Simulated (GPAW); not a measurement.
## Bands by layer and vacuum level of monolayer Nb2CS2

How far below the vacuum do the levels of monolayer Nb2CS2 lie, and where along the normal do they sit?

Method: DFT, LDA, PAW datasets of GPAW, plane waves, scalar-relativistic, in GPAW 26.7.0.

### Step 1. The structure

Symmetry: R-3m, No. 166, trigonal system. Conventional cell: a = 3.274 Å, b = 3.274 Å, c = 25.465 Å, α = 90.00°, β = 90.00°, γ = 120.00°. Nearest to Nb lie 3 C at 2.16 Å and 3 S at 2.47 Å. Nearest to S lie 3 Nb at 2.47 Å. Nearest to C lie 6 Nb at 2.16 Å. Farther neighbours and most contacts between anions are not listed.

As a file:

```
Nb S C
1.0
     1.63700    0.94512    8.48833
    -1.63700    0.94512    8.48833
     0.00000   -1.89024    8.48833
Nb S C
2 2 1
Direct
  0.62600 0.62600 0.62600
  0.37400 0.37400 0.37400
  0.77000 0.77000 0.77000
  0.23000 0.23000 0.23000
  0.00000 0.00000 0.00000
```

### Step 2. The crystal that the slab is cut from

The crystal itself, as given and without relaxation, is the reference for what the surface changes.

The input, run.py:

```python
import json
import numpy as np
from ase import Atoms
from ase.parallel import paropen
from gpaw import GPAW, PW, FermiDirac, Mixer, MixerDif, setup_paths

atoms = Atoms(['Nb', 'Nb', 'S', 'S', 'C'],
              cell=[[1.637, 0.945122, 8.488333], [-1.637, 0.945122, 8.488333], [0.0, -1.890245, 8.488333]],
              scaled_positions=[[0.626, 0.626, 0.626], [0.374, 0.374, 0.374], [0.77, 0.77, 0.77], [0.23, 0.23, 0.23], [0.0, 0.0, 0.0]],
              pbc=(True, True, True))
params = dict(mode=PW(500),
              xc='LDA',
              kpts={'size': (10, 10, 10), 'gamma': True},
              occupations=FermiDirac(0.02),
              nbands=-12,
              maxiter=200,
              txt='gs.txt')
atoms.calc = calc = GPAW(**params)
atoms.get_potential_energy()
ef = calc.get_fermi_level()
nk, ns = len(calc.get_ibz_k_points()), calc.get_number_of_spins()
out = dict(free=atoms.get_potential_energy(force_consistent=True), ef=ef, nel=calc.get_number_of_electrons(), cell=atoms.cell[:], frac=atoms.get_scaled_positions(wrap=False),
           eig=[[calc.get_eigenvalues(k, s) for k in range(nk)] for s in range(ns)], forces=atoms.get_forces(apply_constraint=False))
out['site_potential'] = calc.get_atomic_electrostatic_potentials()
dense = calc.fixed_density(kpts={'size': (12, 12, 12), 'gamma': True}, txt='dos.txt')
out['eig_dense'] = [[dense.get_eigenvalues(k, s) for k in range(len(dense.get_ibz_k_points()))] for s in range(ns)]
dos = dense.dos(shift_fermi_level=False)
e = ef + np.arange(-30, 12, 0.05)
out['e'], out['dos'] = e - ef, dos.raw_dos(e, width=0.1)
with paropen('out.json', 'w') as f:
    json.dump(out, f, default=lambda a: a.tolist())
```

On the command line:

```sh
OMP_NUM_THREADS=1 mpirun -n 4 gpaw python run.py > run.log
```

The program printed:

```text
__  _  _
 | _ |_)|_||  |
 |__||  | ||/\| - 26.7.0

units:  Angstrom and eV
cores:  4
OpenMP: True

Versions:

Paths:

Git-hashes:

OMP_NUM_THREADS: 1

Environment variables:
  GPAW_CPUPY:          False
  GPAW_DEBUG:          False
  GPAW_MPI_BACKEND:    cgpaw
  GPAW_MPI_OPTIONS:    None
  GPAW_NO_C_EXTENSION: False
  GPAW_NO_GPU_MPI:     False
  GPAW_TRACE:          False
  GPAW_USE_GPUS:       False

Input parameters:
  mode=PW(ecut=500.0),
  kpts=MonkhorstPack(size=(10, 10, 10), gamma=True),
  maxiter=200,
  nbands=-12,
  occupations=Occupations(name='fermi-dirac', width=0.02, fixmagmom=False),
  xc=XC(name='LDA')

Diagonalizing LCAO Hamiltonian
Converting LCAO to pw mode

       S

       Nb

       Nb

       S

       C

Atoms  # Å, Bohr magnetons
|   | symbol |         x |         y |         z |    initial magnetic moments |
|---|--------|-----------|-----------|-----------|-----------------------------|
| 0 |     Nb | -0.000000 | -0.000001 | 15.941089 | ( 0.0000,  0.0000,  0.0000) |
| 1 |     Nb | -0.000000 | -0.000000 |  9.523910 | ( 0.0000,  0.0000,  0.0000) |
| 2 |      S |  0.000000 | -0.000001 | 19.608049 | ( 0.0000,  0.0000,  0.0000) |
| 3 |      S | -0.000000 | -0.000000 |  5.856950 | ( 0.0000,  0.0000,  0.0000) |
| 4 |      C |  0.000000 |  0.000000 |  0.000000 | ( 0.0000,  0.0000,  0.0000) |

Unit cell  # Å
| periodic |         x |         y |        z |  lengths |    angles |
|----------|-----------|-----------|----------|----------|-----------|
|      yes |  1.637000 |  0.945122 | 8.488333 | 8.696253 | 21.700411 |
|      yes | -1.637000 |  0.945122 | 8.488333 | 8.696253 | 21.700411 |
|      yes |  0.000000 | -1.890245 | 8.488333 | 8.696253 | 21.700413 |

Number of symmetries: 4
Symmetry operations  # r_c * U_cc + t_c -> r_c
|   | kind |            matrix            |
|---|------|------------------------------|
| 0 |  E   |  1, 0, 0,  0, 1, 0,  0, 0, 1 |
| 1 |  σ   |  0, 1, 0,  1, 0, 0,  0, 0, 1 |
| 2 |  C2  |  0,-1, 0, -1, 0, 0,  0, 0,-1 |
| 3 |  i   | -1, 0, 0,  0,-1, 0,  0, 0,-1 |

BZ-sampling:
  Number of BZ points: 1000
  Number of IBZ points: 282

  Monkhorst-Pack size: [10, 10, 10]
  Monkhorst-Pack shift: [0.05, 0.05, 0.05]

K-points  # in reciprocal-cell coordinates
|     |                                coordinates |     weight |
|-----|--------------------------------------------|------------|
|   0 | (  0.00000000,   0.00000000,   0.00000000) | 0.00100000 |
|   1 | (  0.00000000,   0.00000000,   0.10000000) | 0.00200000 |
|   2 | (  0.00000000,   0.00000000,   0.20000000) | 0.00200000 |
|   3 | (  0.00000000,   0.00000000,   0.30000000) | 0.00200000 |
|   4 | (  0.00000000,   0.00000000,   0.40000000) | 0.00200000 |
|   5 | (  0.00000000,   0.00000000,   0.50000000) | 0.00100000 |
|   6 | (  0.10000000,  -0.10000000,   0.00000000) | 0.00200000 |
|   7 | (  0.10000000,  -0.10000000,   0.10000000) | 0.00400000 |
|   8 | (  0.10000000,  -0.10000000,   0.20000000) | 0.00400000 |
|   9 | (  0.10000000,  -0.10000000,   0.30000000) | 0.00400000 |
| ... |                                            |            |
| 281 | (  0.50000000,   0.50000000,   0.50000000) | 0.00100000 |

Plane wave coefficients: 2032
Cutoff: 500.0 eV

Spin-components: 1 (collinear spins)
Bands:           33
Projectors:      27
Spin-degeneracy: 2
Datatype:        complex128

  Storage: CPU
  Wave functions: 291_389_472 bytes (72_847_368 per core)
  Projectors: 264_899_520 bytes (66_224_880 per core)

Parallelization:
  kpt:    4
  domain: 1
  band:   1

Density:
  Valence electrons: 42.0
  Components: 1
  Grid points: [45 45 45]
  Charge: 0.0  # |e|

Potential:
  Grid points: [45 45 45]

species:
  Nb:
    name:    Niobium
    Z:       41.0
    valence: 13
    core:    28
    charge:  0.0  # [|e|]
    file:    Nb.LDA.gz
    compensation charges:
      type: gauss
      rc: 0.40  # [Å]
      lmax: 2
    cutoffs:
      filter: 2.35  # [Å]
      core: 1.51  # [Å]
    projectors
    | kind |    occ | energy [eV] | rcut [Å] |
    |------|--------|-------------|----------|
    |   4s |  2.000 |     -58.430 |    1.323 |
    |   5s |  1.000 |      -4.193 |    1.323 |
    |   4p |  6.000 |     -34.616 |    1.323 |
    |   5p |  0.000 |      -1.221 |    1.323 |
    |   4d |  4.000 |      -3.208 |    1.244 |
    |    d |        |      24.003 |    1.244 |

    Using partial waves for Nb as LCAO basis

  S:
    name:    Sulfur
    Z:       16.0
    valence: 6
    core:    10
    charge:  0.0  # [|e|]
    file:    S.LDA.gz
    compensation charges:
      type: gauss
      rc: 0.24  # [Å]
      lmax: 2
    cutoffs:
      filter: 1.77  # [Å]
      core: 1.66  # [Å]
    projectors
    | kind |    occ | energy [eV] | rcut [Å] |
    |------|--------|-------------|----------|
    |   3s |  2.000 |     -17.278 |    0.974 |
    |   3p |  4.000 |      -7.106 |    0.979 |
    |    s |        |       9.933 |    0.974 |
    |    p |        |      20.105 |    0.979 |
    |    d |        |       0.000 |    0.900 |

    Using partial waves for S as LCAO basis

  C:
    name:    Carbon
    Z:       6.0
    valence: 4
    core:    2
    charge:  0.0  # [|e|]
    file:    C.LDA.gz
    compensation charges:
      type: gauss
      rc: 0.20  # [Å]
      lmax: 2
    cutoffs:
      filter: 1.14  # [Å]
      core: 1.14  # [Å]
    projectors
    | kind |    occ | energy [eV] | rcut [Å] |
    |------|--------|-------------|----------|
    |   2s |  2.000 |     -13.639 |    0.635 |
    |   2p |  2.000 |      -5.414 |    0.635 |
    |    s |        |      13.573 |    0.635 |
    |    p |        |      21.797 |    0.635 |
    |    d |        |       0.000 |    0.635 |

    Using partial waves for C as LCAO basis

Reference energy: -230259.030542  # eV

eigensolver:
  PPCG
  Converge bands: occupied
  niter=2

density mixing:
  MSR1-Mixer
  Pratt-step length: 0.05
  Maximum mixing coefficient: 0.75
  Old densities: 10
  SVD Regularization: 0.005
  Good broyden scale: 1.0
  Trust region scale: 1.0
  Backstep threshold: 4.0
  History deletion threshold: 6.0
  Fourier metric: weight=20.0, sigma=0.015

occupation numbers:
  Fermi-Dirac:
    width: 0.0200  # eV

poisson solver:
  ecut: 4000.0  # eV

xc functional:
  name: None

Initialization done in: 30.647 s

convergence criteria:
- Maximum [total energy] change in last 3 cyles: 0.0005 eV / valence electron
- Maximum integral of absolute [dens]ity change: 0.0001 electrons / valence electron
- Maximum integral of absolute [eigenst]ate change: 4e-08 eV^2 / valence electron
maximum number of iterations: 200

SCF iterations
|iter     |     time |      energy | eigst |  dens |
|---------|----------|-------------|-------|-------|
|iter:   1|       0s |  -52.512301 | +0.25 |       |
|iter:   2|      30s |  -50.922916 | -1.56 | -0.89 |
|iter:   3|      60s |  -46.981407 | -0.62 | -0.95 |
|iter:   4|      90s |  -47.165208 | -1.68 | -1.58 |
|iter:   5|     121s |  -46.909250 | -2.02 | -1.54 |
|iter:   6|     151s |  -46.892257 | -3.03 | -1.87 |
|iter:   7|     182s |  -46.891643c| -4.25 | -2.77 |
|iter:   8|     213s |  -46.891647c| -5.66 | -3.34 |
|iter:   9|     244s |  -46.891647c| -6.99 | -3.93 |
|iter:  10|     259s |  -46.891647c| -7.45c| -4.52c|

Converged in 10 steps
SCF loop duration: 287.044 s (28.704 s/step)
Energy contributions relative to reference atoms: (reference = -230259.030542)

Energy contributions:
  Kinetic:          41.646213
  Coulomb:         -48.855327
  Zero:             -0.272471
  External:          0.000000
  Xc:              -39.408347
  Entropy:          -0.003429
  Spinorbit:         0.000000
  ----------------------------
  Free energy:     -46.893361
  Extrapolated:    -46.891647

dipole moment: (-0.000000, 0.000002, -50.511072)  # |e|*Ang

Fermi level: 8.520
Eigenvalues  # (at kpt = [0.000, 0.000, 0.000])
| band index |      eig [eV] | occ [0-2] |
|------------|---------------|-----------|
|          0 |       -46.607 |     2.000 |
|        ... |               |           |
|         12 |         3.106 |     2.000 |
|         13 |         3.106 |     2.000 |
|         14 |         4.835 |     2.000 |
|         15 |         6.608 |     2.000 |
|         16 |         6.608 |     2.000 |
|         17 |         7.250 |     2.000 |
|         18 |         7.250 |     2.000 |
|         19 |         7.732 |     2.000 |
|         20 |         8.689 |     0.000 |
|         21 |         8.689 |     0.000 |
|         22 |         9.133 |     0.000 |
|         23 |        10.766 |     0.000 |
|         24 |        10.766 |     0.000 |
|         25 |        10.932 |     0.000 |
|         26 |        11.848 |     0.000 |
|         27 |        11.848 |     0.000 |
|        ... |               |           |
|         32 |        17.401 |     0.000 |

No gap
No difference between direct/indirect transitions

Forces  # eV/Ang
|       x |        y |        z |
|---------|----------|----------|
| 0.00000 | -0.00000 | -3.13908 |  # Nb   0
| 0.00000 |  0.00000 |  3.13908 |  # Nb   1
| 0.00000 | -0.00000 |  0.56295 |  # S    2
| 0.00000 |  0.00000 | -0.56295 |  # S    3
| 0.00000 |  0.00000 |  0.00000 |  # C    4

Force computation time: 0.534  # s
```

Wall time 11 min (4 MPI ranks of Arm Neoverse V2, shared host).

Numbers from this step:

```
free energy            : -46.89 eV
Fermi energy           : 8.520 eV
DOS at the Fermi level : 1.143 states/eV/cell
```

The DOS has structure finer than the step of the table below, so its rows give means over 1 eV, whole bins alone (the curve runs from -15 to 6.4 eV). Peaks (eV: height): -12.1: 4.49, -11.0: 5.62, -5.1: 5.11, -4.9: 5.05, -2.3: 5.60, 3.1: 8.43, 6.3: 4.73.

The DOS by E, zero at the Fermi level; means over each step:

| E (eV) | DOS (states/eV/cell) |
| --- | --- |
| -14 | 0.114 |
| -13 | 1.41 |
| -12 | 2.47 |
| -11 | 2.00 |
| -10 | 0.00440 |
| -9 | 0 |
| -8 | 0 |
| -7 | 0.157 |
| -6 | 1.96 |
| -5 | 3.69 |
| -4 | 3.78 |
| -3 | 3.51 |
| -2 | 4.22 |
| -1 | 2.08 |
| 0 | 1.53 |
| 1 | 1.61 |
| 2 | 1.87 |
| 3 | 5.29 |
| 4 | 2.16 |
| 5 | 1.90 |

The DOS rests on a finite mesh, so a small value at the Fermi level is uncertain.

[end of part 1 of 5]

[Logs are printed without paths, hosts, clocks, repeated set-up lines and the standing remarks that a program may print on its own settings, such as how far it seeks lower states.]

[Hosts, paths, dates, database ids (printed as entryN), source tags and the programs' standing remarks are cut or masked in the printed files.]

[Maps of the electrostatic potential energy from the unnamed code leave out the sawtooth potential of an applied field or a dipole correction, so their vacuum need not be flat; work functions include it.]
